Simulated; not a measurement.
# LaMn7O12: parallel and opposed starts, part 2 of 2

Aim: find out whether LaMn7O12 carries moments, and which collinear order costs least.

Plane-wave spin-polarised DFT; first run at PBEsol with U = 4 eV on Mn d; each input names its own settings.

So far, largest site moment (μB): step 2 (start 1: ferro +++++++) 3.57.

## (3) Run 2 (ferri +−−−−++)

Level of this step: PBEsol with U = 4 eV on Mn d; plane-wave spin-polarised DFT, collinear, default PAW files, self-consistent single point.

Now an order with opposed moments, at the same cutoff and smearing.

The shells start from the occupation matrices of the lowest run so far, in the hope that the orders share one orbital state.

The input, input.yaml:

```yaml
crystal:
  lattice:
    - [5.354373, -3.784883, 0.0]
    - [5.354373, 3.784883, 0.0]
    - [-5.353958, 0.0, 5.408603]
  atoms:
    - { symbol: La, position: [0.0, 0.0, 0.0] }
    - { symbol: Mn, position: [0.5, 0.5, 0.0], spin: 4.5 }
    - { symbol: Mn, position: [0.5, 0.5, 0.5], spin: -4.5 }
    - { symbol: Mn, position: [0.0, 0.0, 0.5], spin: -4.5 }
    - { symbol: Mn, position: [0.0, 0.5, 0.0], spin: -4.5 }
    - { symbol: Mn, position: [0.5, 0.0, 0.0], spin: -4.5 }
    - { symbol: Mn, position: [0.0, 0.5, 0.5], spin: 4.5 }
    - { symbol: Mn, position: [0.5, 0.0, 0.5], spin: 4.5 }
    - { symbol: O, position: [0.828544, 0.828544, 0.134242] }
    - { symbol: O, position: [0.171456, 0.171456, 0.865758] }
    - { symbol: O, position: [0.821297, 0.821297, 0.51044] }
    - { symbol: O, position: [0.178703, 0.178703, 0.48956] }
    - { symbol: O, position: [0.300188, 0.682657, 0.166834] }
    - { symbol: O, position: [0.317343, 0.699812, 0.833166] }
    - { symbol: O, position: [0.699812, 0.317343, 0.833166] }
    - { symbol: O, position: [0.682657, 0.300188, 0.166834] }
    - { symbol: O, position: [0.866138, 0.515155, 0.685475] }
    - { symbol: O, position: [0.484845, 0.133862, 0.314525] }
    - { symbol: O, position: [0.133862, 0.484845, 0.314525] }
    - { symbol: O, position: [0.515155, 0.866138, 0.685475] }
magnetization:
  spin_polarized: true
kpoints:
  mp_grid: { grid: [4, 4, 4] }
hamiltonian:
  xc: pbesol
  hubbard:
    occupation_matrices:
      a1_more:
        matrix:
          - [0.9924, 0.0043, 0.0, -0.001, 0.0]
          - [0.0043, 0.9865, 0.0, 0.0061, 0.0]
          - [0.0, 0.0, 0.842, 0.0, -0.1711]
          - [-0.001, 0.0061, 0.0, 0.992, 0.0]
          - [0.0, 0.0, -0.1711, 0.0, 0.7991]
      a1_less:
        matrix:
          - [0.0562, -0.002, 0.0, 0.0186, 0.0]
          - [-0.002, 0.0727, 0.0, 0.0031, 0.0]
          - [0.0, 0.0, 0.138, 0.0, 0.1062]
          - [0.0186, 0.0031, 0.0, 0.0739, 0.0]
          - [0.0, 0.0, 0.1062, 0.0, 0.1616]
      a2_more:
        matrix:
          - [0.9926, -0.003, 0.0, 0.0008, 0.0]
          - [-0.003, 0.9833, 0.0, -0.0048, 0.0]
          - [0.0, 0.0, 0.8311, 0.0, 0.173]
          - [0.0008, -0.0048, 0.0, 0.9941, 0.0]
          - [0.0, 0.0, 0.173, 0.0, 0.8084]
      a2_less:
        matrix:
          - [0.0519, -0.0015, 0.0, 0.0148, 0.0]
          - [-0.0015, 0.0822, 0.0, -0.0069, 0.0]
          - [0.0, 0.0, 0.1447, 0.0, -0.1065]
          - [0.0148, -0.0069, 0.0, 0.0688, 0.0]
          - [0.0, 0.0, -0.1065, 0.0, 0.1571]
      a3_more:
        matrix:
          - [0.7408, -0.0105, 0.0, 0.1423, 0.0]
          - [-0.0105, 0.9963, 0.0, 0.004, 0.0]
          - [0.0, 0.0, 0.9933, 0.0, -0.0004]
          - [0.1423, 0.004, 0.0, 0.8977, 0.0]
          - [0.0, 0.0, -0.0004, 0.0, 0.993]
      a3_less:
        matrix:
          - [0.2041, 0.0077, 0.0, -0.0773, 0.0]
          - [0.0077, 0.0818, 0.0, 0.0019, 0.0]
          - [0.0, 0.0, 0.0413, 0.0, -0.001]
          - [-0.0773, 0.0019, 0.0, 0.1209, 0.0]
          - [0.0, 0.0, -0.001, 0.0, 0.0432]
      a4_more:
        matrix:
          - [0.957, -0.0533, -0.0259, -0.0031, -0.0211]
          - [-0.0533, 0.8635, 0.0057, 0.0807, -0.0627]
          - [-0.0259, 0.0057, 0.9294, -0.0836, 0.0166]
          - [-0.0031, 0.0807, -0.0836, 0.8439, 0.0566]
          - [-0.0211, -0.0627, 0.0166, 0.0566, 0.9595]
      a4_less:
        matrix:
          - [0.0934, 0.0386, 0.0282, 0.0119, 0.0073]
          - [0.0386, 0.1523, 0.0053, -0.0362, 0.0377]
          - [0.0282, 0.0053, 0.0976, 0.054, -0.0094]
          - [0.0119, -0.0362, 0.054, 0.1547, -0.018]
          - [0.0073, 0.0377, -0.0094, -0.018, 0.0895]
      a5_more:
        matrix:
          - [0.957, -0.0533, 0.0259, -0.0031, 0.0211]
          - [-0.0533, 0.8635, -0.0057, 0.0807, 0.0627]
          - [0.0259, -0.0057, 0.9294, 0.0836, 0.0166]
          - [-0.0031, 0.0807, 0.0836, 0.8439, -0.0566]
          - [0.0211, 0.0627, 0.0166, -0.0566, 0.9595]
      a5_less:
        matrix:
          - [0.0934, 0.0386, -0.0282, 0.0119, -0.0073]
          - [0.0386, 0.1523, -0.0053, -0.0362, -0.0377]
          - [-0.0282, -0.0053, 0.0976, -0.054, -0.0094]
          - [0.0119, -0.0362, -0.054, 0.1547, 0.018]
          - [-0.0073, -0.0377, -0.0094, 0.018, 0.0895]
      a6_more:
        matrix:
          - [0.9418, 0.0295, -0.0176, -0.0334, 0.0331]
          - [0.0295, 0.8866, 0.0421, -0.0695, 0.0553]
          - [-0.0176, 0.0421, 0.9771, 0.0204, -0.0155]
          - [-0.0334, -0.0695, 0.0204, 0.8842, 0.0963]
          - [0.0331, 0.0553, -0.0155, 0.0963, 0.9065]
      a6_less:
        matrix:
          - [0.1021, -0.0341, 0.0092, 0.0279, -0.0283]
          - [-0.0341, 0.1396, -0.0312, 0.0332, -0.0212]
          - [0.0092, -0.0312, 0.0772, -0.0004, 0.008]
          - [0.0279, 0.0332, -0.0004, 0.1287, -0.0538]
          - [-0.0283, -0.0212, 0.008, -0.0538, 0.1015]
      a7_more:
        matrix:
          - [0.9418, 0.0295, 0.0176, -0.0334, -0.0331]
          - [0.0295, 0.8866, -0.0421, -0.0695, -0.0553]
          - [0.0176, -0.0421, 0.9771, -0.0204, -0.0155]
          - [-0.0334, -0.0695, -0.0204, 0.8842, -0.0963]
          - [-0.0331, -0.0553, -0.0155, -0.0963, 0.9065]
      a7_less:
        matrix:
          - [0.1021, -0.0341, -0.0092, 0.0279, 0.0283]
          - [-0.0341, 0.1396, 0.0312, 0.0332, 0.0212]
          - [-0.0092, 0.0312, 0.0772, 0.0004, 0.008]
          - [0.0279, 0.0332, 0.0004, 0.1287, 0.0538]
          - [0.0283, 0.0212, 0.008, 0.0538, 0.1015]
    sites:
      - { site: 1, l: d, u_eff: 4.0, starting_ns: [{ spin: up, occupation_matrix: a1_more }, { spin: down, occupation_matrix: a1_less }] }
      - { site: 2, l: d, u_eff: 4.0, starting_ns: [{ spin: up, occupation_matrix: a2_less }, { spin: down, occupation_matrix: a2_more }] }
      - { site: 3, l: d, u_eff: 4.0, starting_ns: [{ spin: up, occupation_matrix: a3_less }, { spin: down, occupation_matrix: a3_more }] }
      - { site: 4, l: d, u_eff: 4.0, starting_ns: [{ spin: up, occupation_matrix: a4_less }, { spin: down, occupation_matrix: a4_more }] }
      - { site: 5, l: d, u_eff: 4.0, starting_ns: [{ spin: up, occupation_matrix: a5_less }, { spin: down, occupation_matrix: a5_more }] }
      - { site: 6, l: d, u_eff: 4.0, starting_ns: [{ spin: up, occupation_matrix: a6_more }, { spin: down, occupation_matrix: a6_less }] }
      - { site: 7, l: d, u_eff: 4.0, starting_ns: [{ spin: up, occupation_matrix: a7_more }, { spin: down, occupation_matrix: a7_less }] }
    projectors: ortho-atomic
scf:
  occupations: { method: fermi_dirac, width: 0.05 }
  lower_state_search: "off"
checkpoint:
  write: ground.run
  compress: false
  write_wavefunctions: false
  write_every: 100000
```

Run with:

```
$ dft run input.yaml --threads 16 --pin off --max-ram 30720MiB --backend cpu --events-out ev --progress --plain --runs-dir out
```

Numbers of over 12 decimals in the logs are rounded to 6 here.

Output:

```text
[...]
Crystal: 20 atoms, lattice volume = 219.218 Å³
Basis set: ecut = 420 eV, 4251 PW (Γ)
Bands: 132, of which v1, the nominal top of the filled ones, is band 94 counted from 1 (93 counted from 0)
Symmetry: 4 space group operations
[...]
k-points: 24 of 64
[...]
Starting moments: Σ|m| = 31.5 μB on 7 of 20 sites
[...]
SCF iter   1: F=—  HF=-39971.396494 eV  |F-HF|=—  |Δ(HF+E_count)|=         —  Δρ=8.63e-2 (↑8.63e-2 ↓8.60e-2)  dr2=5.44e1  dr2_m=1.17e0  M=-3.507 μB ∫|m|=29.339 μB  β_m=0.30  ethr=3.10e-3  ⟨swp⟩=5.0  Hψ=19928  notcnv=0  defer=186
[...]
SCF iter  22: F=-39966.533369 eV  HF=-39966.533369 eV  |F-HF|=6.32e-8  |Δ(HF+E_count)|=   1.09e-7  Δρ=2.69e-6 (↑2.66e-6 ↓2.69e-6)  dr2=7.28e-8  dr2_m=3.81e-9  M=-3.848 μB ∫|m|=29.479 μB  ethr=2.24e-11  ⟨swp⟩=1.0  Hψ=16010  notcnv=0
SCF 1 converged in 22 iterations: F = -39966.533369 eV  dr2 = 7.28e-8
[...]
SCF converged after 22 iterations
an eigenvalue changed by more than its tolerance at an iteration that met the thresholds in force, so the SCF went on 2 times, its first undamped step at iteration 20: the last check found none over its tolerance
Magnetization: -3.8475 μB (92.0762 up, 95.9238 down)
Absolute magnetization: 29.5442 μB (∫|ρ↑−ρ↓|, with the PAW one-centre terms)
[...]
Per-site moments (μB) at R_I (Å): [(-0.00710893, 1.095589), (3.497162, 0.812545), (-3.512054, 0.811539), (-3.506333, 0.812786), (-3.361879, 0.812042), (-3.361879, 0.812042), (3.436451, 0.822611), (3.436451, 0.822611), (0.091495, 0.817579), (0.091495, 0.817579), (0.033175, 0.812786), (0.033175, 0.812786), (0.00672237, 0.812042), (0.00672237, 0.812042), (0.00672237, 0.812042), (0.00672237, 0.812042), (-0.013609, 0.811539), (-0.013609, 0.811539), (-0.013609, 0.811539), (-0.013609, 0.811539)]
Free energy (F): -39966.533369 eV
[...]
Internal energy: -39966.512392 eV  (E = F + TS)
E sigma→0 (E₀):  -39966.522881 eV
Entropy (-TS):   -0.020977 eV (-1.049 meV/atom)
Fermi energy:    11.255499 eV
[...]
--- Specified on-site occupations, and those of the state reported ---
  electrons in the specified blocks: 35.9132 specified, 35.8952 found
  site 6 (l=d) ↑: largest change of an orbital's occupation 0.1761; electrons 4.5962 specified, 4.5059 found; spectral distance 0.1914
[...]
site 4 (l=d) ↓: largest change of an orbital's occupation 0.1566; electrons 4.5533 specified, 4.4763 found; spectral distance 0.1722
[...]
and 6 further, of a largest change up to 0.0425
Occupation matrices written to <dir>
```

Run time: 23 s. Hardware: 16 threads of Arm Neoverse V1, shared host; peak memory 3.5 GiB; 5.5 min of CPU time.

Site moment by atom:

| atom | site moment (μB) |
| --- | --- |
| La1 | -0.01 |
| Mn2 | 3.50 |
| Mn3 | -3.51 |
| Mn4 | -3.51 |
| Mn5 | -3.36 |
| Mn6 | -3.36 |
| Mn7 | 3.44 |
| Mn8 | 3.44 |
| O9 | 0.09 |
| O10 | 0.09 |
| O11 | 0.03 |
| O12 | 0.03 |
| O13 | 0.01 |
| O14 | 0.01 |
| O15 | 0.01 |
| O16 | 0.01 |
| O17 | -0.01 |
| O18 | -0.01 |
| O19 | -0.01 |
| O20 | -0.01 |

The run ends ferrimagnetic, with moments up to 3.51 μB, 52.0 meV an atom above the first run in free energy.

## (4) Start 3: ferri +−−−−+−

A self-consistent run from these starting moments shows which magnetic state they lead to.

The shells start from the occupation matrices of the lowest run so far, in the hope that the orders share one orbital state.

Changes to input.yaml since step 3:

```diff
@@ -13,3 +13,3 @@
     - { symbol: Mn, position: [0.0, 0.5, 0.5], spin: 4.5 }
-    - { symbol: Mn, position: [0.5, 0.0, 0.5], spin: 4.5 }
+    - { symbol: Mn, position: [0.5, 0.0, 0.5], spin: -4.5 }
     - { symbol: O, position: [0.828544, 0.828544, 0.134242] }
@@ -139,3 +139,3 @@
       - { site: 6, l: d, u_eff: 4.0, starting_ns: [{ spin: up, occupation_matrix: a6_more }, { spin: down, occupation_matrix: a6_less }] }
-      - { site: 7, l: d, u_eff: 4.0, starting_ns: [{ spin: up, occupation_matrix: a7_more }, { spin: down, occupation_matrix: a7_less }] }
+      - { site: 7, l: d, u_eff: 4.0, starting_ns: [{ spin: up, occupation_matrix: a7_less }, { spin: down, occupation_matrix: a7_more }] }
     projectors: ortho-atomic
```

Output:

```text
[...]
Crystal: 20 atoms, lattice volume = 219.218 Å³
Basis set: ecut = 420 eV, 4251 PW (Γ)
Bands: 132, of which v1, the nominal top of the filled ones, is band 94 counted from 1 (93 counted from 0)
Symmetry: 2 space group operations
[...]
k-points: 36 of 64
[...]
Starting moments: Σ|m| = 31.5 μB on 7 of 20 sites
[...]
Free energy (F): -39966.845082 eV
[...]
Internal energy: -39966.827666 eV  (E = F + TS)
E sigma→0 (E₀):  -39966.836374 eV
Entropy (-TS):   -0.017416 eV (-0.871 meV/atom)
Fermi energy:    11.276602 eV
[...]
--- Specified on-site occupations, and those of the state reported ---
  electrons in the specified blocks: 35.9132 specified, 35.9019 found
[...]
and 6 further, of a largest change up to 0.0238
Occupation matrices written to <dir>
[key lines of the parts left out:]
SCF converged after 21 iterations
Magnetization: -11.9993 μB (88.0003 up, 99.9997 down)
```

It took 30 s on 16 threads; peak memory 3.9 GiB; 7.5 min of CPU time.

Site moment by atom:

| atom | site moment (μB) |
| --- | --- |
| La1 | -0.01 |
| Mn2 | 3.45 |
| Mn3 | -3.53 |
| Mn4 | -3.54 |
| Mn5 | -3.47 |
| Mn6 | -3.37 |
| Mn7 | 3.36 |
| Mn8 | -3.55 |
| O9 | 0.11 |
| O10 | 0.11 |
| O11 | 0.07 |
| O12 | 0.07 |
| O13 | -0.03 |
| O14 | 0.02 |
| O15 | -0.03 |
| O16 | 0.02 |
| O17 | 0.00 |
| O18 | 0.08 |
| O19 | 0.00 |
| O20 | 0.08 |

The run ends ferrimagnetic, with moments up to 3.55 μB, 36.4 meV an atom above the first run in free energy.

## (5) Order 4, typed as ferri ++−−−++

The density is converged from the given moments; the state reached depends on that start.

To compare like with like, the orbital state of the lowest run so far is carried over.

Changes to input.yaml since step 4:

```diff
@@ -8,3 +8,3 @@
     - { symbol: Mn, position: [0.5, 0.5, 0.0], spin: 4.5 }
-    - { symbol: Mn, position: [0.5, 0.5, 0.5], spin: -4.5 }
+    - { symbol: Mn, position: [0.5, 0.5, 0.5], spin: 4.5 }
     - { symbol: Mn, position: [0.0, 0.0, 0.5], spin: -4.5 }
@@ -13,3 +13,3 @@
     - { symbol: Mn, position: [0.0, 0.5, 0.5], spin: 4.5 }
-    - { symbol: Mn, position: [0.5, 0.0, 0.5], spin: -4.5 }
+    - { symbol: Mn, position: [0.5, 0.0, 0.5], spin: 4.5 }
     - { symbol: O, position: [0.828544, 0.828544, 0.134242] }
@@ -134,3 +134,3 @@
       - { site: 1, l: d, u_eff: 4.0, starting_ns: [{ spin: up, occupation_matrix: a1_more }, { spin: down, occupation_matrix: a1_less }] }
-      - { site: 2, l: d, u_eff: 4.0, starting_ns: [{ spin: up, occupation_matrix: a2_less }, { spin: down, occupation_matrix: a2_more }] }
+      - { site: 2, l: d, u_eff: 4.0, starting_ns: [{ spin: up, occupation_matrix: a2_more }, { spin: down, occupation_matrix: a2_less }] }
       - { site: 3, l: d, u_eff: 4.0, starting_ns: [{ spin: up, occupation_matrix: a3_less }, { spin: down, occupation_matrix: a3_more }] }
@@ -139,3 +139,3 @@
       - { site: 6, l: d, u_eff: 4.0, starting_ns: [{ spin: up, occupation_matrix: a6_more }, { spin: down, occupation_matrix: a6_less }] }
-      - { site: 7, l: d, u_eff: 4.0, starting_ns: [{ spin: up, occupation_matrix: a7_less }, { spin: down, occupation_matrix: a7_more }] }
+      - { site: 7, l: d, u_eff: 4.0, starting_ns: [{ spin: up, occupation_matrix: a7_more }, { spin: down, occupation_matrix: a7_less }] }
     projectors: ortho-atomic
```

Output:

```text
[...]
Crystal: 20 atoms, lattice volume = 219.218 Å³
Basis set: ecut = 420 eV, 4251 PW (Γ)
Bands: 132, of which v1, the nominal top of the filled ones, is band 94 counted from 1 (93 counted from 0)
Symmetry: 4 space group operations
[...]
k-points: 24 of 64
[...]
Starting moments: Σ|m| = 31.5 μB on 7 of 20 sites
[...]
Free energy (F): -39966.578962 eV
[...]
Internal energy: -39966.563332 eV  (E = F + TS)
E sigma→0 (E₀):  -39966.571147 eV
Entropy (-TS):   -0.015629 eV (-0.781 meV/atom)
Fermi energy:    11.258014 eV
[...]
--- Specified on-site occupations, and those of the state reported ---
  electrons in the specified blocks: 35.9132 specified, 35.8950 found
[...]
and 6 further, of a largest change up to 0.0443
Occupation matrices written to <dir>
[key lines of the parts left out:]
SCF converged after 18 iterations
Magnetization: 4.0599 μB (96.0300 up, 91.9700 down)
```

Wall time 16 s (16 threads); peak memory 3.4 GiB.

The run ends ferrimagnetic, with moments up to 3.50 μB, 49.7 meV an atom above the first run in free energy.

## (6) Start 5: ferri +−−+−−−

To compare like with like, the orbital state of the lowest run so far is carried over.

Changes to input.yaml since step 5:

```diff
@@ -8,8 +8,8 @@
     - { symbol: Mn, position: [0.5, 0.5, 0.0], spin: 4.5 }
-    - { symbol: Mn, position: [0.5, 0.5, 0.5], spin: 4.5 }
+    - { symbol: Mn, position: [0.5, 0.5, 0.5], spin: -4.5 }
     - { symbol: Mn, position: [0.0, 0.0, 0.5], spin: -4.5 }
-    - { symbol: Mn, position: [0.0, 0.5, 0.0], spin: -4.5 }
+    - { symbol: Mn, position: [0.0, 0.5, 0.0], spin: 4.5 }
     - { symbol: Mn, position: [0.5, 0.0, 0.0], spin: -4.5 }
-    - { symbol: Mn, position: [0.0, 0.5, 0.5], spin: 4.5 }
-    - { symbol: Mn, position: [0.5, 0.0, 0.5], spin: 4.5 }
+    - { symbol: Mn, position: [0.0, 0.5, 0.5], spin: -4.5 }
+    - { symbol: Mn, position: [0.5, 0.0, 0.5], spin: -4.5 }
     - { symbol: O, position: [0.828544, 0.828544, 0.134242] }
@@ -134,8 +134,8 @@
       - { site: 1, l: d, u_eff: 4.0, starting_ns: [{ spin: up, occupation_matrix: a1_more }, { spin: down, occupation_matrix: a1_less }] }
-      - { site: 2, l: d, u_eff: 4.0, starting_ns: [{ spin: up, occupation_matrix: a2_more }, { spin: down, occupation_matrix: a2_less }] }
+      - { site: 2, l: d, u_eff: 4.0, starting_ns: [{ spin: up, occupation_matrix: a2_less }, { spin: down, occupation_matrix: a2_more }] }
       - { site: 3, l: d, u_eff: 4.0, starting_ns: [{ spin: up, occupation_matrix: a3_less }, { spin: down, occupation_matrix: a3_more }] }
-      - { site: 4, l: d, u_eff: 4.0, starting_ns: [{ spin: up, occupation_matrix: a4_less }, { spin: down, occupation_matrix: a4_more }] }
+      - { site: 4, l: d, u_eff: 4.0, starting_ns: [{ spin: up, occupation_matrix: a4_more }, { spin: down, occupation_matrix: a4_less }] }
       - { site: 5, l: d, u_eff: 4.0, starting_ns: [{ spin: up, occupation_matrix: a5_less }, { spin: down, occupation_matrix: a5_more }] }
-      - { site: 6, l: d, u_eff: 4.0, starting_ns: [{ spin: up, occupation_matrix: a6_more }, { spin: down, occupation_matrix: a6_less }] }
-      - { site: 7, l: d, u_eff: 4.0, starting_ns: [{ spin: up, occupation_matrix: a7_more }, { spin: down, occupation_matrix: a7_less }] }
+      - { site: 6, l: d, u_eff: 4.0, starting_ns: [{ spin: up, occupation_matrix: a6_less }, { spin: down, occupation_matrix: a6_more }] }
+      - { site: 7, l: d, u_eff: 4.0, starting_ns: [{ spin: up, occupation_matrix: a7_less }, { spin: down, occupation_matrix: a7_more }] }
     projectors: ortho-atomic
```

Output:

```text
[...]
Crystal: 20 atoms, lattice volume = 219.218 Å³
Basis set: ecut = 420 eV, 4251 PW (Γ)
Bands: 132, of which v1, the nominal top of the filled ones, is band 94 counted from 1 (93 counted from 0)
Symmetry: 2 space group operations
[...]
k-points: 36 of 64
[...]
Starting moments: Σ|m| = 31.5 μB on 7 of 20 sites
[...]
Free energy (F): -39966.868785 eV
[...]
Internal energy: -39966.850143 eV  (E = F + TS)
E sigma→0 (E₀):  -39966.859464 eV
Entropy (-TS):   -0.018641 eV (-0.932 meV/atom)
Fermi energy:    11.212013 eV
[...]
--- Specified on-site occupations, and those of the state reported ---
  electrons in the specified blocks: 35.9132 specified, 35.9052 found
[...]
and 6 further, of a largest change up to 0.0310
Occupation matrices written to <dir>
[key lines of the parts left out:]
SCF converged after 21 iterations
Magnetization: -11.9977 μB (88.0011 up, 99.9989 down)
```

It took 30 s on 16 threads; peak memory 3.9 GiB.

The run ends ferrimagnetic, with moments up to 3.58 μB, 35.3 meV an atom above the first run in free energy.

## (7) Ranking

Lowest of the starts tried; no proof of the ground state. Ranking, by row:

| typed order | final state | order kept | energy over the lowest (meV an atom) | energy (meV a magnetic atom) | largest moment (μB) | net moment (μB a cell) | atoms |
| --- | --- | --- | --- | --- | --- | --- | --- |
| ferro +++++++ | ferromagnetic | yes | 0 | 0 | 3.574 | 28 | 20 |
| ferri +--+--- | ferrimagnetic | yes | 35.25 | 100.7 | 3.576 | -12 | 20 |
| ferri +----+- | ferrimagnetic | yes | 36.44 | 104.1 | 3.548 | -12 | 20 |
| ferri ++---++ | ferrimagnetic | yes | 49.74 | 142.1 | 3.499 | 4.06 | 20 |
| ferri +----++ | ferrimagnetic | yes | 52.02 | 148.6 | 3.512 | -3.848 | 20 |

## (8) Check by the couplings

Couplings from a run on the lowest state (constrained moments), the nearest shells, then any above a tenth of the largest J:

| pair | distance (Å) | mean J (meV) | range within the shell (meV) |
| --- | --- | --- | --- |
| Mn–Mn | 3.28 | 6.94 | 1.3 |
| Mn–Mn | 3.30 | 5.69 | 1.7 |
| Mn–Mn | 3.78 | 8.37 | 15 |
| Mn–Mn | 3.81 | 8.59 | 15 |
| Mn–Mn | 5.35 | 0.0643 | 0.16 |
| Mn–Mn | 5.37 | 0.142 | 0.35 |
| Mn–Mn | 5.41 | 0.141 | 0.38 |
| Mn–Mn | 6.28 | 0.137 | 0.16 |

With E = −Σ J e·e over ordered pairs, summed pair by pair out to 7.61 Å, the orders cost (meV a magnetic atom):

| typed order | self-consistent | from the couplings |
| --- | --- | --- |
| ferro +++++++ | 0.0 | 0.0 |
| ferri +--+--- | 100.7 | 80.2 |
| ferri +----+- | 104.1 | 83.8 |
| ferri ++---++ | 142.1 | 107.0 |
| ferri +----++ | 148.6 | 111.2 |

## (9) What came out

| Property | Result |
| --- | --- |
| lowest state found | ferromagnetic (typed ferro +++++++) |
| largest site moment in that state | 3.57 μB |
| net moment a cell in that state | 28 μB |
| next state | ferrimagnetic, 101 meV a magnetic atom higher |

Of the runs that finished, the ferromagnetic state from the start «ferro +++++++» lies lowest, with moments up to 3.57 μB, 101 meV a magnetic atom below the next, a ferrimagnetic state. The moments on Mn change by no more than 6 % between the orders, so they keep their size. The couplings rank the orders as the self-consistent runs do; the largest miss is 37.4 meV, on an order at 149 meV.

Caveats: Only free energies at a smearing of 0.05 eV are compared; with states at the Fermi level the differences shift at zero width. Only 5 distinct collinear end states were compared; further patterns, canted and longer-period orders are not in the ranking. The cell is a computed entry of a database, at its computed volume; whether it is the phase that this substance takes at low temperature was not checked, so the results belong to this structure alone. This state has no gap, for one spin at least. Whether the real crystal is a metal was not checked: correlation or a distortion that this level or cell lacks can open a gap in such compounds, and a U can create order in a metal.

[Logs and program files are shortened in this print: banners, set-up blocks, solver, clock and traceback lines can be left out without a mark of their own.]

[Logs are printed without paths, hosts, clocks, repeated set-up lines and the standing remarks that a program may print on its own settings, such as how far it seeks lower states.]

[Hosts, paths, dates, database ids (printed as entryN), source tags and the programs' standing remarks are cut or masked in the printed files.]

[Where a cell is said to come from a database of computed structures, the database is the Materials Project.]
